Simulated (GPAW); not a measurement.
# Core-hole calculation of the V K edge in VInO4 (Cmcm), part 2 of 3

Aim: the near-edge shape at the V K edge of VInO4 (Cmcm), and what the core hole does to it.

GPAW 26.7.0; X-ray absorption from dipole matrix elements to empty bands, plane-wave PAW LDA+U.

So far. Step 2 (Ground state of the crystal): The mesh shows a gap of 3.25 eV, so the hole is first treated in a charged cell, without the excited electron. Step 3 (Spectrum without a core hole, V atom 3): Main maxima below 30 eV (height): 1.8 eV (3.22), 7.0 eV (0.38) and 18.7 eV (2.19). A K edge sees empty p states, which here mix into the lowest empty bands, so that weight starts at the zero.

### Step 4. Reference energy of the cell

Level of this step: plane-wave PAW DFT, LDA+U, self-consistent field (GPAW).

The photon energy needs a difference of total energies, so the cell and mesh of the coming hole run are first run without a hole.

scf.py reads:

```python
import numpy as np
from ase import Atoms
from ase.parallel import parprint, paropen
from gpaw import GPAW, PW, FermiDirac, Mixer, MixerDif, setup_paths
from gpaw.test import gen
setup_paths.insert(0, '.')
gen('V', name='nch1s', xcname='LDA', corehole=(1, 0, 0), write_xml=True)
from gpaw.mpi import world
world.barrier()

atoms = Atoms('In2V2O8',
    cell=[[2.8825, -4.271, 0],
     [2.8825, 4.271, 0],
     [0, 0, 6.592]],
    scaled_positions=[[0, 0, 0.5],
     [0, 0, 0],
     [0.36258, 0.63742, 0.75],
     [0.63742, 0.36258, 0.25],
     [0.262, 0.2194, 0.25],
     [0.738, 0.7806, 0.75],
     [0.2194, 0.262, 0.75],
     [0.7806, 0.738, 0.25],
     [0.7497, 0.2503, 0.4566],
     [0.2503, 0.7497, 0.9566],
     [0.2503, 0.7497, 0.5434],
     [0.7497, 0.2503, 0.0434]],
    magmoms=[0.0, 0.0, 2.0, -2.0, 0.0, 0.0, 0.0, 0.0, 0.0, 0.0, 0.0, 0.0],
    pbc=True)
atoms.calc = calc = GPAW(legacy_gpaw=True, mode=PW(500, force_complex_dtype=True), xc='LDA', setups={'V': ':d,4', 2: 'nch1s:d,4'},
    kpts={'size': (3, 3, 3), 'gamma': True}, occupations=FermiDirac(0.02),
    charge=0, mixer=MixerDif(0.05, 8, 50), maxiter=150,
    convergence={'density': 0.0001, 'eigenstates': 1e-6}, txt='scf.txt')
energy = atoms.get_potential_energy() + calc.get_reference_energy()
ef = calc.get_fermi_level()
out = dict(energy=energy, fermi=ef, forces=atoms.get_forces().tolist(), magmoms=atoms.get_magnetic_moments().tolist())
parprint(f'all-electron energy {energy:.4f} eV, Fermi level {ef:.4f} eV')
ev = np.array([[calc.get_eigenvalues(k, s) for k in range(len(calc.get_ibz_k_points()))] for s in range(calc.get_number_of_spins())])
out['homo'], out['lumo'], out['counts'] = ev[ev < ef].max(), ev[ev > ef].min(), sorted(set((ev < ef).sum((0, 2)).tolist()))
out['filled'] = (ev[:, 0] < ef).sum(1).tolist()
import json
with paropen('out.json', 'w') as f:
    json.dump(out, f)
```

Launch:

```bash
$ OMP_NUM_THREADS=1 mpirun -n 4 gpaw python scf.py
```

Numbers of over 12 decimals in the logs are rounded to 6 here.

Log:

```text
Input parameters:
  convergence: {density: 0.0001,
                eigenstates: 1e-06}
  kpts: {gamma: True,
         size: (3, 3, 3)}
  maxiter: 150
  mixer: {backend: pulay,
          beta: 0.05,
          method: difference,
          nmaxold: 8,
          weight: 50}
  mode: {ecut: 500.0,
         force_complex_dtype: True,
         name: pw}
  occupations: {fixmagmom: False,
                name: fermi-dirac,
[...]
4s(2) :    -0.178072     1.003464
3p(6) :    -1.615533     0.171625
4p(0) :    -0.056085     0.989693
3d(3) :    -0.197746     0.439587
*d    :     0.802254
--------------------------------

Diagonalizing with gridspacing h=0.050

state   all-electron     PAW
-------------------------------
3s:      -2.565793    -2.566150
3p:      -1.615533    -1.616425
3d:      -0.197746    -0.198316
*f:                    0.067119
-------------------------------
all-electron energy -387513.2895 eV, Fermi level 2.8564 eV
[key lines of the parts left out:]
Converged after 25 iterations.
Dipole moment: (-0.000000, 0.000000, -0.000000) |e|*Ang
Free energy:    -86.240490
Fermi level: 2.85642
```

It took 45 s on 4 MPI ranks of Intel Xeon Platinum 8559C (Emerald Rapids), shared host; peak memory 0.3 GiB; 3 min of CPU time.

Reference energy: -387513.290 eV with the cores included.

### Step 5. Spectrum with FCH, V atom 3

The holes are 5.2 Å apart. In GPAW the data set carries the hole's charge, so charge=0 means a charged cell and charge=-1 a neutral one. The excited electron is left out and a uniform background balances the charge. After the field has converged, empty bands are computed with the density fixed and the dipole matrix elements are summed.

xas.py reads:

```python
import numpy as np
from ase import Atoms
from ase.parallel import parprint, paropen
from gpaw import GPAW, PW, FermiDirac, Mixer, MixerDif, setup_paths
from gpaw.test import gen
setup_paths.insert(0, '.')
gen('V', name='fch1s', xcname='LDA', corehole=(1, 0, 1), write_xml=True)
from gpaw.mpi import world
world.barrier()

atoms = Atoms('In2V2O8',
    cell=[[2.8825, -4.271, 0],
     [2.8825, 4.271, 0],
     [0, 0, 6.592]],
    scaled_positions=[[0, 0, 0.5],
     [0, 0, 0],
     [0.36258, 0.63742, 0.75],
     [0.63742, 0.36258, 0.25],
     [0.262, 0.2194, 0.25],
     [0.738, 0.7806, 0.75],
     [0.2194, 0.262, 0.75],
     [0.7806, 0.738, 0.25],
     [0.7497, 0.2503, 0.4566],
     [0.2503, 0.7497, 0.9566],
     [0.2503, 0.7497, 0.5434],
     [0.7497, 0.2503, 0.0434]],
    magmoms=[0.0, 0.0, 2.0, -2.0, 0.0, 0.0, 0.0, 0.0, 0.0, 0.0, 0.0, 0.0],
    pbc=True)
atoms.calc = calc = GPAW(legacy_gpaw=True, mode=PW(500, force_complex_dtype=True), xc='LDA', setups={'V': ':d,4', 2: 'fch1s:d,4'},
    kpts={'size': (3, 3, 3), 'gamma': True}, occupations=FermiDirac(0.02),
    charge=0, mixer=MixerDif(0.05, 8, 50), maxiter=150,
    convergence={'density': 0.0001, 'eigenstates': 1e-6}, txt='scf.txt')
energy = atoms.get_potential_energy() + calc.get_reference_energy()
ef = calc.get_fermi_level()
out = dict(energy=energy, fermi=ef, forces=atoms.get_forces().tolist(), magmoms=atoms.get_magnetic_moments().tolist())
parprint(f'all-electron energy {energy:.4f} eV, Fermi level {ef:.4f} eV')
ev = np.array([[calc.get_eigenvalues(k, s) for k in range(len(calc.get_ibz_k_points()))] for s in range(calc.get_number_of_spins())])
out['homo'], out['lumo'], out['counts'] = ev[ev < ef].max(), ev[ev > ef].min(), sorted(set((ev < ef).sum((0, 2)).tolist()))
out['filled'] = (ev[:, 0] < ef).sum(1).tolist()

from ase.units import Ha
from gpaw.xas import dipole_matrix_elements
nb = int(calc.get_number_of_electrons() / 2) + 109
top, nb = nb, nb + 8 + nb // 12
nscf = calc.fixed_density(kpts={'size': (3, 3, 3), 'gamma': True}, nbands=nb,
    convergence={'bands': top, 'eigenstates': 5e-3}, maxiter=60, txt='nscf.txt')
cell = atoms.cell.array
ops = [cell.T @ U.T @ np.linalg.inv(cell.T) for U in nscf.wfs.kd.symmetry.op_scc]
filled = [50, 50]  # bands filled in the ground state, by spin
E = np.arange(-6, 34, 0.1)
fwhm = np.interp(E, [4, 25], [1.01, 3.5])
Y, X, zero, highest = 0, 0, 1e9, 1e9
for spin in range(nscf.get_number_of_spins()):
    wfs = nscf.wfs
    mine = wfs.bd.get_slice()  # this rank's bands
    A = dipole_matrix_elements(wfs.setups[2])
    eps = np.zeros((wfs.kd.nibzkpts, nb))
    d = np.zeros((3, A.shape[1], wfs.kd.nibzkpts, nb), complex)
    for kpt in wfs.kpt_u:
        if kpt.s == spin and 2 in kpt.P_ani:
            eps[kpt.k, mine] = kpt.eps_n * Ha
            d[:, :, kpt.k, mine] = (kpt.weight * wfs.nspins / 2) ** 0.5 * np.inner(A, kpt.P_ani[2])
    world.sum(eps)
    world.sum(d)
    T = np.einsum('amkn,bmkn->abkn', d, d.conj()).real
    T = sum(np.einsum('ai,ijkn,bj->abkn', R, T, R) for R in ops) / len(ops)
    empty = np.ones_like(eps, bool) & (np.arange(nb) >= filled[spin])
    zero, highest = min(zero, eps[empty].min()), min(highest, eps[:, top - 1].min())
    lines = [(eps, T, empty)] if spin == 0 else lines + [(eps, T, empty)]
for eps, T, empty in lines:
    f = np.einsum('aakn->akn', T).reshape(3, -1)
    x = eps.ravel() - zero
    w = np.interp(x, E, fwhm) / 2.35482
    g = np.exp(-0.5 * ((E[:, None] - x) / w) ** 2) / (w * (2 * np.pi) ** 0.5)
    Y = Y + (f * empty.ravel()) @ g.T
    X = X + (f * ~empty.ravel()) @ g.T
out.update(E=E.round(2).tolist(), xas=Y.tolist(), xes=X.tolist(), zero=zero, valid=highest - zero, nk=len(eps), nb=nb)
for i in range(0, len(E), 10):
    parprint(f'{E[i]:7.2f}', *(f'{v:10.3e}' for v in Y[:, i]))
import json
with paropen('out.json', 'w') as f:
    json.dump(out, f)
```

Launch:

```bash
$ OMP_NUM_THREADS=1 mpirun -n 4 gpaw python xas.py
```

Log:

```text
Input parameters:
  convergence: {density: 0.0001,
                eigenstates: 1e-06}
  kpts: {gamma: True,
         size: (3, 3, 3)}
  maxiter: 150
  mixer: {backend: pulay,
          beta: 0.05,
          method: difference,
          nmaxold: 8,
          weight: 50}
  mode: {ecut: 500.0,
         force_complex_dtype: True,
         name: pw}
  occupations: {fixmagmom: False,
                name: fermi-dirac,
                width: 0.02}
  setups: {2: fch1s:d,4,
           V: :d,4}

Initialize ...

[... PAW data sets ...]

Reference energy: -381943.705983  # eV

Spin-polarized calculation.
Initial magnetic moment: 0.000000

[... convergence settings ...]
Symmetries present (total): 2
  [... symmetry matrices ...]

27 k-points: 3 x 3 x 3 Monkhorst-Pack grid
10 k-points in the irreducible part of the Brillouin zone
       k-points in crystal coordinates                weights
   0:     0.00000000    0.00000000    0.00000000          1/27
   1:     0.00000000    0.00000000    0.33333333          2/27
   2:     0.33333333   -0.33333333   -0.33333333          2/27
   3:     0.33333333   -0.33333333    0.00000000          2/27
   4:     0.33333333   -0.33333333    0.33333333          2/27
   5:     0.33333333    0.00000000   -0.33333333          4/27
   6:     0.33333333    0.00000000    0.00000000          4/27
   7:     0.33333333    0.00000000    0.33333333          4/27
   8:     0.33333333    0.33333333    0.00000000          2/27
   9:     0.33333333    0.33333333    0.33333333          4/27

Wave functions: Plane wave expansion
  Cutoff energy: 500.000 eV
  Number of coefficients (min, max): 4094, 4145
  Pulay-stress correction: 0.000000 eV/Ang^3 (de/decut=0.000000)
  Using FFTW library
  Wavefunction extrapolation:
    Improved wavefunction reuse through dual PAW basis

Occupation numbers: Fermi-Dirac:
  width: 0.0200  # eV

Eigensolver
   Davidson(niter=2)

Densities:
  Coarse grid: 27*27*35 grid
  Fine grid: 54*54*70 grid
  Total Charge: 1.000000

Density mixing:
  Method: difference
  Backend: pulay
  Linear mixing parameter: 0.05
  old densities: 8
  Width of damping distribution: 1.1
  Damping of long wavelength oscillations: 50

[... Hamiltonian set-up ...]
Number of atoms: 12
Number of atomic orbitals: 76
Number of bands in calculation: 64
Number of valence electrons: 100
Bands to converge: occupied

... initialized

Initializing position-dependent things.

Density initialized from atomic densities
Creating initial wave functions:
  64 bands from LCAO basis set

                 O

                V
            O    O  O

         In
              O
            O      O
               V
         In
              O

Atomic positions and initial magnetic moments

Positions:
   0 In     0.000000    0.000000    3.296000    ( 0.0000,  0.0000,  0.0000)
   1 In     0.000000    0.000000    0.000000    ( 0.0000,  0.0000,  0.0000)
   2 V      2.882500    1.173842    4.944000    ( 0.0000,  0.0000,  2.0000)
   3 V      2.882500   -1.173842    1.648000    ( 0.0000,  0.0000, -2.0000)
   4 O      1.387636   -0.181945    1.648000    ( 0.0000,  0.0000,  0.0000)
   5 O      4.377364    0.181945    4.944000    ( 0.0000,  0.0000,  0.0000)
   6 O      1.387636    0.181945    4.944000    ( 0.0000,  0.0000,  0.0000)
   7 O      4.377364   -0.181945    1.648000    ( 0.0000,  0.0000,  0.0000)
   8 O      2.882500   -2.132937    3.009907    ( 0.0000,  0.0000,  0.0000)
   9 O      2.882500    2.132937    6.305907    ( 0.0000,  0.0000,  0.0000)
  10 O      2.882500    2.132937    3.582093    ( 0.0000,  0.0000,  0.0000)
  11 O      2.882500   -2.132937    0.286093    ( 0.0000,  0.0000,  0.0000)

Unit cell:
           periodic     x           y           z      points  spacing
  1. axis:    yes    2.882500   -4.271000    0.000000    27     0.1770
  2. axis:    yes    2.882500    4.271000    0.000000    27     0.1770
[...]
Dipole moment: (-0.000000, 0.549186, 0.290024) |e|*Ang

Total magnetic moment: (0.000000, 0.000000, -0.000001)
Local magnetic moments:
   0 In ( 0.000000,  0.000000,  0.000166)
   1 In ( 0.000000,  0.000000,  0.000166)
   2 V  ( 0.000000,  0.000000, -0.046431)
   3 V  ( 0.000000,  0.000000, -0.000461)
   4 O  ( 0.000000,  0.000000,  0.000524)
   5 O  ( 0.000000,  0.000000,  0.005010)
   6 O  ( 0.000000,  0.000000,  0.005010)
   7 O  ( 0.000000,  0.000000,  0.000524)
   8 O  ( 0.000000,  0.000000,  0.000935)
   9 O  ( 0.000000,  0.000000,  0.009238)
  10 O  ( 0.000000,  0.000000,  0.009240)
  11 O  ( 0.000000,  0.000000,  0.000935)

Energy contributions relative to reference atoms: (reference = -381943.705983)

Kinetic:        +44.908233
Potential:      -71.705093
External:        +0.000000
XC:             -97.673084
Entropy (-ST):   -0.000000
Local:           -0.397243
SIC:             +0.000000
--------------------------
Free energy:   -124.867187
Extrapolated:  -124.867187

Spin contamination: 0.107728 electrons
Showing only first 2 kpts
                      Up                     Down
 Kpt  Band  Eigenvalues  Occupancy  Eigenvalues  Occupancy
  0    48      1.68884    1.00000      1.68545    1.00000
  0    49      2.39212    1.00000      2.39390    1.00000
  0    50      3.60760    0.00000      3.53796    0.00000
  0    51      4.02923    0.00000      3.96108    0.00000

  1    48      1.54080    1.00000      1.54042    1.00000
  1    49      2.36869    1.00000      2.36996    1.00000
  1    50      3.64345    0.00000      3.57502    0.00000
  1    51      4.01503    0.00000      3.94576    0.00000

Fermi level: 2.88005

Gap: 1.144 eV
Transition (v -> c):
  (s=1, k=0, n=49, [0.00, 0.00, 0.00]) -> (s=1, k=0, n=50, [0.00, 0.00, 0.00])
No difference between direct/indirect transitions

Forces in eV/Ang:
  0 In    0.00000    0.90696   -1.32129
  1 In    0.00000    0.90696    1.32129
  2 V     0.00000    0.91388   -0.00018
  3 V     0.00000   -0.45423    0.00013
  4 O    -0.00027   -0.30576    0.00735
  5 O    -2.09028    1.31692   -0.00785
  6 O     2.09028    1.31692   -0.00785
  7 O     0.00027   -0.30576    0.00735
  8 O     0.00000   -0.05948   -0.22122
  9 O     0.00000   -2.06920   -2.72460
 10 O     0.00000   -2.06950    2.71633
 11 O     0.00000   -0.05961    0.22886
Scalar-relativistic atomic LDA calculation for V (Vanadium, Z=23)
Core hole in 1s state (1s occupation: 1.0)
600 radial gridpoints.
|------------------------------------------------|
|------------------------------------------------|
[... the atom generator's iteration count ...]

Energy contributions:
-------------------------
Kinetic:     +750.608739
XC:           -36.844539
Potential:  -1459.196966
-------------------------
Total:       -745.432766

state      eigenvalue         ekin         rmax
-----------------------------------------------
1s^1.0 :  -206.473911   263.557363        0.043
2s^2.0 :   -24.503819    48.632019        0.249
2p^6.0 :   -21.271079    48.400814        0.199
3s^2.0 :    -3.276604    10.610277        0.785
3p^6.0 :    -2.317330     9.448682        0.792
3d^3.0 :    -0.719610     6.168524        0.788
4s^2.0 :    -0.480533     1.482120        2.397
4p^0.0 :    -0.308007     1.047701        2.838
-----------------------------------------------
(units: Bohr and Hartree)

Generating PAW setup
Kinetic energy of the core from tauc = 654.938161
Cutoffs:
rc(s)=2.370
rc(p)=2.420
rc(d)=2.210
rc(vbar)=2.310
rc(comp)=2.240
rc(nct)=2.420

Kinetic energy of the core states: 651.226283
Charge: 1.0
Core electrons: 9.0
Valence electrons: 13.0
Pseudo-core charge: 0.000000
Shape function alpha=1.993
Pseudo-electron charge 3.988758
state    eigenvalue         norm
--------------------------------
3s(2) :    -3.276604     0.174624
4s(2) :    -0.480533     1.042241
3p(6) :    -2.317330     0.114792
4p(0) :    -0.308007     0.997174
3d(3) :    -0.719610     0.288758
*d    :     0.280390
--------------------------------

Diagonalizing with gridspacing h=0.050

state   all-electron     PAW
-------------------------------
3s:      -3.276604    -3.276952
3p:      -2.317330    -2.318136
3d:      -0.719610    -0.720213
*f:                   -0.024991
-------------------------------
all-electron energy -382068.5732 eV, Fermi level 2.8801 eV
  -6.00  1.928e-52  1.301e-51  3.823e-52
  -5.00  2.295e-39  1.486e-38  5.034e-39
  -4.00  1.256e-28  7.734e-28  3.089e-28
  -3.00  3.220e-20  1.863e-19  8.963e-20
  -2.00  3.950e-14  2.118e-13  1.243e-13
  -1.00  2.630e-10  1.189e-09  8.283e-10
  -0.00  5.572e-08  8.614e-08  3.240e-08
[...]
31.00  9.368e-07  7.923e-07  7.518e-07
  32.00  1.011e-06  8.663e-07  7.841e-07
  33.00  1.062e-06  9.467e-07  8.907e-07
[key lines of the parts left out:]
Converged after 21 iterations.
```

Elapsed: 86 s, on 4 MPI ranks; peak memory 0.41 GiB.

The V K spectrum, V atom 3, full core hole (charged cell) (energy from the lowest empty level; intensity scaled to a mean of 1 over the first 20 eV; polarised curves are means over the symmetry-equivalent atoms):

```
E (eV)  isotropic  ε ∥ x  ε ∥ y  ε ∥ z
  -2.0       0.00   0.00   0.00   0.00
  -1.4       0.00   0.00   0.00   0.00
  -0.8       0.00   0.00   0.01   0.00
  -0.2       0.05   0.04   0.08   0.04
   0.4       0.44   0.45   0.63   0.23
   1.0       2.18   1.38   2.48   2.68
   1.6       3.37   1.34   2.87   5.89
   2.2       1.03   0.32   0.74   2.01
   2.8       0.21   0.13   0.23   0.26
   3.4       0.13   0.10   0.14   0.17
   4.0       0.11   0.10   0.11   0.12
   4.6       0.21   0.19   0.25   0.20
   5.2       0.32   0.23   0.26   0.47
   5.8       0.22   0.15   0.10   0.41
   6.4       0.09   0.10   0.05   0.13
   7.0       0.11   0.10   0.12   0.11
   7.6       0.22   0.16   0.27   0.23
   8.2       0.36   0.32   0.41   0.36
   8.8       0.45   0.47   0.48   0.40
   9.4       0.46   0.49   0.52   0.37
  10.0       0.51   0.51   0.65   0.36
  10.6       0.64   0.67   0.83   0.41
  11.2       0.72   0.81   0.87   0.48
  11.8       0.71   0.83   0.82   0.49
  12.4       0.75   0.95   0.86   0.46
  13.0       0.93   1.27   1.03   0.48
  13.6       1.15   1.61   1.22   0.61
  14.2       1.26   1.65   1.34   0.78
  14.8       1.25   1.39   1.41   0.95
  15.4       1.24   1.15   1.47   1.12
  16.0       1.35   1.18   1.53   1.35
  16.6       1.56   1.45   1.57   1.66
  17.2       1.79   1.78   1.59   2.00
  17.8       2.02   2.11   1.72   2.22
  18.4       2.24   2.48   2.00   2.23
  19.0       2.42   2.87   2.35   2.06
  19.6       2.52   3.19   2.59   1.78
  20.2       2.49   3.33   2.62   1.51
  20.8       2.33   3.25   2.43   1.32
  21.4       2.12   2.98   2.13   1.25
  22.0       1.92   2.63   1.84   1.28
  22.6       1.75   2.27   1.63   1.35
  23.2       1.62   1.95   1.50   1.42
  23.8       1.53   1.69   1.43   1.46
  24.4       1.46   1.47   1.41   1.50
  25.0       1.43   1.30   1.43   1.55
  25.6       1.43   1.20   1.46   1.64
  26.2       1.47   1.15   1.51   1.74
  26.8       1.50   1.16   1.54   1.81
  27.4       1.52   1.19   1.54   1.81
  28.0       1.51   1.25   1.52   1.75
  28.6       1.49   1.33   1.48   1.65
  29.2       1.48   1.43   1.45   1.55
  29.8       1.49   1.55   1.43   1.48
  30.4       1.52   1.67   1.45   1.44
  31.0       1.57   1.78   1.50   1.42
  31.6       1.63   1.87   1.58   1.45
```

Main maxima below 30 eV (height): 1.5 eV (3.49), 5.2 eV (0.32) and 19.7 eV (2.52). 

The hole costs E(hole) − E(ground) = 5444.72 eV, and the lowest empty level of the hole cell on the spectrum's mesh lies at 3.54 eV, which puts the zero at 5448.25 eV.

### Step 6. Cell without a hole, the energy reference

The mesh changes for the next run, so it gets a reference energy of its own.

Changes to scf.py since step 4:

```diff
@@ -29,3 +29,3 @@
 atoms.calc = calc = GPAW(legacy_gpaw=True, mode=PW(500, force_complex_dtype=True), xc='LDA', setups={'V': ':d,4', 2: 'nch1s:d,4'},
-    kpts={'size': (3, 3, 3), 'gamma': True}, occupations=FermiDirac(0.02),
+    kpts={'size': (3, 3, 2), 'gamma': True}, occupations=FermiDirac(0.02),
     charge=0, mixer=MixerDif(0.05, 8, 50), maxiter=150,
```

Launch:

```bash
$ OMP_NUM_THREADS=1 mpirun -n 4 gpaw python scf.py
```

Log:

```text
Input parameters:
  convergence: {density: 0.0001,
                eigenstates: 1e-06}
  kpts: {gamma: True,
         size: (3, 3, 2)}
  maxiter: 150
  mixer: {backend: pulay,
          beta: 0.05,
          method: difference,
          nmaxold: 8,
          weight: 50}
  mode: {ecut: 500.0,
         force_complex_dtype: True,
         name: pw}
  occupations: {fixmagmom: False,
                name: fermi-dirac,
[...]
4s(2) :    -0.178072     1.003464
3p(6) :    -1.615533     0.171625
4p(0) :    -0.056085     0.989693
3d(3) :    -0.197746     0.439587
*d    :     0.802254
--------------------------------

Diagonalizing with gridspacing h=0.050

state   all-electron     PAW
-------------------------------
3s:      -2.565793    -2.566150
3p:      -1.615533    -1.616425
3d:      -0.197746    -0.198316
*f:                    0.067119
-------------------------------
all-electron energy -387513.2935 eV, Fermi level 2.8564 eV
[key lines of the parts left out:]
Converged after 25 iterations.
Dipole moment: (-0.000000, 0.000000, -0.000000) |e|*Ang
Free energy:    -86.244484
Fermi level: 2.85641
```

Elapsed: 37 s, on 4 MPI ranks; peak memory 0.35 GiB; 2.5 min of CPU time.

Reference energy: -387513.294 eV with the cores included.

(Part 2 of 3 ends here.)

[Banner, clock and machine lines of the logs are left out without a mark of their own.]

[Logs are printed without paths, hosts, clocks, repeated set-up lines and the standing remarks that a program may print on its own settings, such as how far it seeks lower states.]

[Hosts, paths, dates, database ids (printed as entryN), source tags and the programs' standing remarks are cut or masked in the printed files.]

[Lists of maxima count a maximum above −3 eV only where it reaches 4 % of the highest in the window and stands out from its surroundings by 2 % of it (1.5 % where it reaches 55 %); shoulders and weaker maxima are passed over, and of the rest the first, up to two pre-edge ones and the few strongest are named.]
